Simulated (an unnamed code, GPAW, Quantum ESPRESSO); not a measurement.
## The valence band of KB3H8 as photoemission sees it

Wanted: projected DOS of KB3H8, weighted into photoemission and X-ray emission spectra, at several levels of theory.

Main program and level: unnamed code, Quantum ESPRESSO 7.5 and GPAW 26.7.0; DFT, PBE, plane-wave PAW, default files, scalar-relativistic, in the first sound run; inputs show where later runs differ.

Most raw output is cut from this account.

## Step 1: The structure

Symmetry: Cmcm, No. 63, orthorhombic system. The conventional cell has a = 7.426 Å, b = 8.081 Å, c = 8.196 Å, α = 90.00°, β = 90.00°, γ = 90.00°. Nearest to K lie 18 H at 2.91 to 3.29 Å and 7 B at 3.23 to 3.77 Å. B has 14 H at 1.21 to 3.61 Å and 2 B at 1.77 Å and 3 K at 3.39 to 3.77 Å nearest. Nearest to B lie 8 H at 1.21 to 2.59 Å and 2 B at 1.77 to 1.80 Å and 2 K at 3.23 to 3.29 Å. Nearest to H lie 3 B at 1.21 to 2.57 Å and 7 H at 2.03 to 2.99 Å and 2 K at 2.91 to 3.00 Å. H has 1 B at 1.27 Å nearest. H has 3 B at 1.21 to 2.62 Å and 7 H at 1.94 to 2.99 Å and 1 K at 2.96 Å nearest. Farther neighbours are not listed.

## Step 2: The base run

First the ground state, then the DOS by atom and shell, which the cross sections turn into spectra. The DOS is taken on a denser mesh than the density.

File input.yaml:

```yaml
crystal:
  lattice:
    - [3.712815, -4.04043, 0.0]
    - [3.712815, 4.04043, 0.0]
    - [0.0, 0.0, 8.19595]
  atoms:
    - { symbol: K, position: [0.33002, 0.66998, 0.25] }
    - { symbol: K, position: [0.66998, 0.33002, 0.75] }
    - { symbol: B, position: [0.9107, 0.0893, 0.25] }
    - { symbol: B, position: [0.0893, 0.9107, 0.75] }
    - { symbol: B, position: [0.2787, 0.7213, 0.85961] }
    - { symbol: B, position: [0.7213, 0.2787, 0.35961] }
    - { symbol: B, position: [0.7213, 0.2787, 0.14039] }
    - { symbol: B, position: [0.2787, 0.7213, 0.64039] }
    - { symbol: H, position: [0.14493, 0.12893, 0.75] }
    - { symbol: H, position: [0.85507, 0.87107, 0.25] }
    - { symbol: H, position: [0.12893, 0.14493, 0.25] }
    - { symbol: H, position: [0.87107, 0.85507, 0.75] }
    - { symbol: H, position: [0.1356, 0.8644, 0.92314] }
    - { symbol: H, position: [0.8644, 0.1356, 0.42314] }
    - { symbol: H, position: [0.8644, 0.1356, 0.07686] }
    - { symbol: H, position: [0.1356, 0.8644, 0.57686] }
    - { symbol: H, position: [0.52231, 0.20131, 0.08919] }
    - { symbol: H, position: [0.47769, 0.79869, 0.58919] }
    - { symbol: H, position: [0.20131, 0.52231, 0.91081] }
    - { symbol: H, position: [0.79869, 0.47769, 0.41081] }
    - { symbol: H, position: [0.47769, 0.79869, 0.91081] }
    - { symbol: H, position: [0.52231, 0.20131, 0.41081] }
    - { symbol: H, position: [0.79869, 0.47769, 0.08919] }
    - { symbol: H, position: [0.20131, 0.52231, 0.58919] }
kpoints:
  mp_grid: { grid: [6, 6, 4] }
  band_path:
    path:
      - [[0.0, 0.0, 0.0], [-0.5, 0.5, 0.0], [-0.461102, 0.538898, 0.0]]
      - [[0.461102, 0.461102, 0.0], [0.0, 0.0, 0.0], [0.0, 0.0, 0.5], [0.461102, 0.461102, 0.5]]
      - [[-0.461102, 0.538898, 0.5], [-0.5, 0.5, 0.5], [-0.5, 0.5, 0.0]]
      - [[0.0, 0.0, 0.0], [0.0, 0.5, 0.0], [0.0, 0.5, 0.5]]
    npoints: 6
scf:
  occupations: { method: fermi_dirac, width: 0.05 }
  n_extra_bands: 40
hamiltonian:
  xc: pbe
  pseudopotentials: { kind: paw }
output:
  forces: true
  stress: true
  dos:
    projected:
      site_lists:
        K1: [0, 1]
        B3: [2, 3]
        B5: [4, 5, 6, 7]
        H9: [8, 9, 10, 11]
        H13: [12, 13, 14, 15]
        H17: [16, 17, 18, 19, 20, 21, 22, 23]
    de: 0.05
    e_range: [-30, 12]
    nscf_kmesh: { grid: [10, 10, 6] }
  fatbands: true
```

The run is started by

```console
$ dft run input.yaml --threads 2 --pin off --max-ram 6144MiB --backend cpu --events-out ev --progress --plain --runs-dir out
```

It took 87 s on 2 threads of Arm Neoverse V1, shared host; peak memory 1.1 GiB; 2.9 min of CPU time.

This step gave:

| Item | Value |
| --- | --- |
| free energy | -4270.4613 eV |
| Fermi energy | 2.086 eV |
| symmetry operations | 8 |
| pressure | 0.1176 GPa |
| gap on the k-mesh | 5.683 eV |
| zero of energy | valence-band maximum |
| share of occupied states in no projected shell | 0.0091 of the occupied states in the window |
| gap on the path | 5.683 eV |
| least direct gap on the path | 5.869 eV |
| valence top on path | 0 eV |

Electronic bands along the path, in eV, zero at the valence-band maximum; v1 is the highest filled band, c1 the lowest empty one:

```
     point     v4     v3     v2     v1    c1    c2
         Γ  -0.85  -0.66  -0.40  -0.20  6.07  6.45
   halfway  -0.80  -0.59  -0.43  -0.08  5.97  6.25
         Y  -0.47  -0.42  -0.27   0.00  5.87  6.05
   halfway  -0.48  -0.42  -0.27   0.00  5.87  6.06
        C0  -0.50  -0.41  -0.28  -0.01  5.88  6.08
jump to Σ0  -0.50  -0.41  -0.28  -0.01  5.88  6.08
   halfway  -0.65  -0.54  -0.45  -0.43  6.20  6.76
         Γ  -0.85  -0.66  -0.40  -0.20  6.07  6.45
   halfway  -0.72  -0.63  -0.43  -0.27  6.14  6.56
         Z  -0.53  -0.53  -0.47  -0.47  6.39  6.39
   halfway  -0.78  -0.78  -0.23  -0.23  6.48  6.48
        A0  -0.42  -0.42  -0.22  -0.22  5.71  5.71
jump to E0  -0.42  -0.42  -0.22  -0.22  5.71  5.71
   halfway  -0.42  -0.42  -0.21  -0.21  5.69  5.69
         T  -0.42  -0.42  -0.21  -0.21  5.68  5.68
   halfway  -0.51  -0.41  -0.26  -0.09  5.80  5.83
         Y  -0.47  -0.42  -0.27   0.00  5.87  6.05
 jump to Γ  -0.85  -0.66  -0.40  -0.20  6.07  6.45
   halfway  -0.79  -0.59  -0.41  -0.29  6.24  6.30
         S  -0.70  -0.53  -0.41  -0.34  6.26  6.42
   halfway  -0.74  -0.65  -0.29  -0.25  6.11  6.53
         R  -0.75  -0.75  -0.19  -0.19  6.24  6.24
```

Of the projections kept (K s, K p, B s, B p, H s, not projected), the largest for each band there; the rest of the weight can lie on other orbitals:

```
point        v4        v3        v2        v1        c1        c2
    Γ  H s 0.53  B p 0.64  B p 0.75  H s 0.56  B p 0.30  B p 0.67
    Y  H s 0.53  B p 0.61  H s 0.52  H s 0.53  H s 0.41  K s 0.47
   C0  H s 0.52  B p 0.60  H s 0.52  H s 0.53  H s 0.41  K s 0.46
   Σ0  H s 0.52  B p 0.60  H s 0.52  H s 0.53  H s 0.41  K s 0.46
    Γ  H s 0.53  B p 0.64  B p 0.75  H s 0.56  B p 0.30  B p 0.67
    Z  B p 0.69  B p 0.69  H s 0.54  H s 0.54  K s 0.33  K s 0.33
```

The DOS has structure finer than the step of the table below, so its rows give means over 1 eV, whole bins alone (the curve runs from -13.1 to 14.8 eV). Peaks (eV: height): total -11.6: 120, -9.3: 18.3, -1.8: 16.9, 10.4: 14.9; B 2p -2.2: 7.23, -1.8: 8.58, -0.6: 8.83, -0.3: 8.47; H 1s -9.3: 6.15, -1.8: 7.44, -0.8: 6.49, -0.3: 6.70; K 3p -11.6: 118; B 2s -9.3: 8.69, -6.2: 2.91, -4.9: 3.75, 6.8: 1.06.

* holds the states left over by the projection beside any projected weight of its own. DOS against E, zero at the valence-band maximum; means over each step; values in states/eV/cell:

```
E (eV)   total     B 2p     H 1s  K 3p     B 2s    K 4p*     K 4s
   -12    10.3   0.0648   0.0641  10.2   0.0255   8.5e-4  0.00623
   -11    1.66   0.0104   0.0103  1.64  0.00410   1.4e-4  0.00100
   -10  0.0183  0.00220  0.00643     0  0.00839   2.8e-4  0.00101
    -9    3.98    0.581     1.34     0     1.90    0.115   0.0424
    -8       0        0        0     0        0        0        0
    -7       0        0        0     0        0        0        0
    -6    4.00     1.30     1.66     0    0.909    0.111   0.0126
    -5    3.94     1.05     1.65     0     1.14   0.0764   0.0303
    -4  0.0697   0.0228   0.0279     0   0.0174  0.00155   1.1e-4
    -3    3.95     2.46     1.37     0   0.0161   0.0887   0.0204
    -2    8.04     4.13     3.44     0    0.293    0.123   0.0571
    -1    7.43     3.79     3.50     0   0.0756   0.0542  0.00519
     0    4.56     2.59     1.89     0   0.0508   0.0306  0.00661
     1       0        0        0     0        0        0        0
     2       0        0        0     0        0        0        0
     3       0        0        0     0        0        0        0
     4       0        0        0     0        0        0        0
     5       0        0        0     0        0        0        0
     6    3.77     1.19    0.959     0    0.304    0.650    0.669
     7    8.18     2.47     1.60     0    0.719     2.20     1.20
     8    8.34     1.68     1.50     0    0.472     4.03    0.660
     9    10.1     1.19    0.992     0    0.433     7.21    0.275
    10    9.71     1.08    0.819     0    0.405     7.27    0.141
    11    8.99     1.32     1.31     0    0.376     5.86    0.119
    12    7.67     1.35     1.24     0    0.429     4.60   0.0512
    13    6.88     1.15     1.17     0    0.444     4.03   0.0854
    14    6.69    0.955    0.877     0    0.617     4.12    0.116
```

This run's widths, added to any smearing of the DOS itself: Gaussian 0.6 eV, Lorentzian 0.1 eV. Intensity against binding energy, zero at the valence-band maximum; values in % of the maximum within 13 eV:

```
binding energy (eV)  21.2 eV  60 eV  1253.6 eV  1486.7 eV  9251.7 eV
               -1.0     1.06  0.451     0.0133     0.0130     0.0137
               -0.5     3.66   1.50     0.0239     0.0227     0.0228
                0.0     37.7   15.4      0.156      0.144      0.136
                0.5     97.8   40.2      0.419      0.389      0.379
                1.0     70.7   28.2      0.278      0.256      0.235
                1.5     57.3   23.9      0.354      0.337      0.407
                2.0     79.7   34.1      0.607      0.585      0.812
                2.5     39.9   17.0      0.266      0.256      0.361
                3.0     42.2   17.7      0.187      0.175      0.208
                3.5     13.4   5.72     0.0846     0.0805     0.0908
                4.0     3.44   1.93      0.107      0.106      0.139
                4.5     20.9   13.9      0.891      0.883       1.23
                5.0     36.3   24.0       1.54       1.52       2.15
                5.5     12.4   7.82      0.485      0.480      0.657
                6.0     39.4   23.9       1.34       1.32       1.81
                6.5     17.7   10.7      0.630      0.623      0.839
                7.0     1.57   1.02      0.111      0.110      0.130
                7.5    0.647  0.498     0.0985     0.0982      0.109
                8.0    0.631  0.571      0.128      0.128      0.142
                8.5     2.14   2.04      0.285      0.284      0.349
                9.0     24.5   22.9       2.10       2.09       2.89
                9.5     25.4   23.9       2.28       2.27       3.14
               10.0     2.22   2.54      0.691      0.689      0.765
               10.5        -   1.68       1.34       1.34       1.35
               11.0        -   14.2       14.0       14.0       14.0
               11.5        -   94.6       94.6       94.6       94.6
               12.0        -   33.8       33.7       33.7       33.7
               12.5        -   2.26       2.20       2.20       2.21
               13.0        -  0.715      0.665      0.665      0.667
```

Maxima picked by a test of local sharpness, so broad peaks and shoulders can be missing; peaks within 0.45 eV of a curve's cut are left out. Valence peaks, by row:

```
photon energy (eV)  binding energy (eV)  height (% of the maximum within 13 eV)  main shell  its share (%)
              21.2                9.247                                   36.75        H 1s          50.57
              21.2                6.097                                   41.86        H 1s          52.53
              21.2                4.847                                   40.08        H 1s           54.3
              21.2                2.897                                   43.76        B 2p          59.35
              21.2                1.897                                   82.72        B 2p          49.56
              21.2               0.5973                                     100        B 2p          51.66
                60                 11.6                                     100        K 3p          98.73
                60                9.247                                   34.35        B 2s          72.88
                60                6.097                                   25.34        B 2s          45.04
                60                4.847                                    26.6        B 2s          52.97
                60                2.897                                   18.39        B 2p          68.39
                60                1.897                                   35.37        B 2p          56.12
                60               0.5973                                   40.97        B 2p          61.04
              1254                 11.6                                     100        K 3p          99.94
              1487                 11.6                                     100        K 3p          99.94
              9252                 11.6                                     100        K 3p          99.89
              9252                9.247                                   4.316        B 2s          89.04
```

The intensity has structure finer than the step of the table below, so its rows give means over 0.5 eV, whole bins alone (the curve runs from -13.1 to 1.43 eV). Peaks (eV: height): B K -6.07: 41.2, -2.87: 63.0, -1.77: 87.1, -0.47: 99.5; B K, E along x -2.87: 177, -0.77: 165, -0.27: 122; B K, E along y -9.27: 53.5, -4.87: 97.0, -1.77: 184; B K, E along z -6.07: 109, -2.07: 60.5, -0.47: 188.

Shapes are the site's partial DOS without matrix elements, which overweights lines from ligand s bands. The intensity by emission energy less the core level's binding energy, zero at the valence-band maximum; means over each step; values in % of the unpolarised maximum:

```
emission energy less the core level's binding energy (eV)     B K  B K, E along x  B K, E along y  B K, E along z
                                                    -12.5  0.0469          0.0330          0.0592          0.0485
                                                    -12.0   0.272           0.179           0.348           0.288
                                                    -11.5    1.85            1.05            2.23            2.27
                                                    -11.0   0.116          0.0600           0.158           0.128
                                                    -10.5   0.110          0.0430           0.183           0.103
                                                    -10.0   0.253          0.0456           0.499           0.213
                                                     -9.5    8.10           0.109            18.0            6.19
                                                     -9.0    7.97          0.0962            17.5            6.28
                                                     -8.5   0.280          0.0657           0.504           0.269
                                                     -8.0   0.180          0.0766           0.237           0.227
                                                     -7.5   0.216          0.0922           0.214           0.342
                                                     -7.0   0.414           0.115           0.297           0.829
                                                     -6.5    7.33           0.221            2.72            19.1
                                                     -6.0    27.9           0.496            9.86            73.5
                                                     -5.5    2.36           0.302            2.95            3.82
                                                     -5.0    21.1            1.66            59.8            1.76
                                                     -4.5    8.46            1.01            23.6           0.752
                                                     -4.0    1.03            1.49            1.23           0.352
                                                     -3.5    9.22            25.6            1.50           0.595
                                                     -3.0    48.0             135            6.71            2.13
                                                     -2.5    24.6            39.1            24.4            10.4
                                                     -2.0    73.0            15.8             149            54.2
                                                     -1.5    39.9            27.8            69.8            22.2
                                                     -1.0    51.1             116            10.4            27.1
                                                     -0.5    94.5             115            19.4             149
                                                      0.0    25.6            42.9            2.92            30.8
                                                      0.5    1.26            1.85           0.416            1.52
                                                      1.0   0.529           0.734           0.242           0.610
```

Window up to 14.8 eV. Shell moments, by row:

```
element  shell  occupied states an atom  centre of occupied part (eV)  rms width of occupied part (eV)  centre up to the window's top (eV)  rms width up to the window's top (eV)
      B     2s                   0.7399                        -6.727                            2.562                               1.802                                   8.94
      B     2p                    2.667                        -2.409                             2.25                               2.985                                  6.505
      H     1s                   0.9352                        -3.064                            2.762                               2.447                                  7.009
      K     4s                  0.09151                        -4.893                             3.28                               7.313                                  3.582
      K     3p                    5.906                        -11.58                          0.02384                              -11.58                                0.02384
      K    4p*                   0.3005                        -4.489                             2.95                               10.46                                  2.842
```

The spectra weight each projected shell by its atomic cross section (Dirac–Hartree–Slater) and angular factor, for linear light with the analyser at 54.7° from the polarisation. Broadening, on top of any smearing of the DOS itself: a Gaussian of 0.6 eV and a Lorentzian of 0.1 eV plus 0 times the binding energy (full widths), Fermi edge at 77 K. Curves are cut 10 eV under the photon energy, above any shell that the free atom's threshold puts out of reach, or at the lower edge of the window: 10.5 eV at 21.2 eV, 13.1 eV at 60 eV, 13.1 eV at 1253.6 eV, 13.1 eV at 1486.7 eV and 13.1 eV at 9251.7 eV. A star in tables and legends marks shells that hold the states left over by the projection (0.9 % of the filled ones), a stand-in for orbitals that the files don't project on. Dipole terms alone, which is rough above 3 keV; no background, satellites or final-state effects.

How the area divides among the shells (%):

```
shell  21.2 eV  60 eV  1253.6 eV  1486.7 eV  9251.7 eV
 B 2s      6.2   18.8        6.1        6.0        8.2
 B 2p     44.8   29.4        0.4        0.4        0.1
 H 1s     49.0   20.3        0.5        0.4        0.3
 K 3p      0.0   31.3       92.8       92.9       90.5
```

Cross sections used, in Mb an electron:

```
shell  21.2 eV  60 eV  1253.6 eV  1486.7 eV  9251.7 eV
 B 2s     0.80   0.29     2.3e-4     1.4e-4     5.0e-7
 B 2p      1.6   0.12     4.7e-6     2.4e-6     1.4e-9
 H 1s      1.9  0.092     5.4e-6     3.0e-6     6.0e-9
 K 3p        -   0.18     0.0013     8.2e-4     2.1e-6
```

At this level the gap is 5.68 eV on the path.

(Part 1 of 3 ends here.)

[Logs are printed without paths, hosts, clocks, repeated set-up lines and the standing remarks that a program may print on its own settings, such as how far it seeks lower states.]

[Hosts, paths, dates, database ids (printed as entryN), source tags and the programs' standing remarks are cut or masked in the printed files.]

[Maps of the electrostatic potential energy from the unnamed code leave out the sawtooth potential of an applied field or a dipole correction, so their vacuum need not be flat; work functions include it.]

[Peak lists hold at most the 14 tallest peaks of each spectrum; further lines can be left out.]
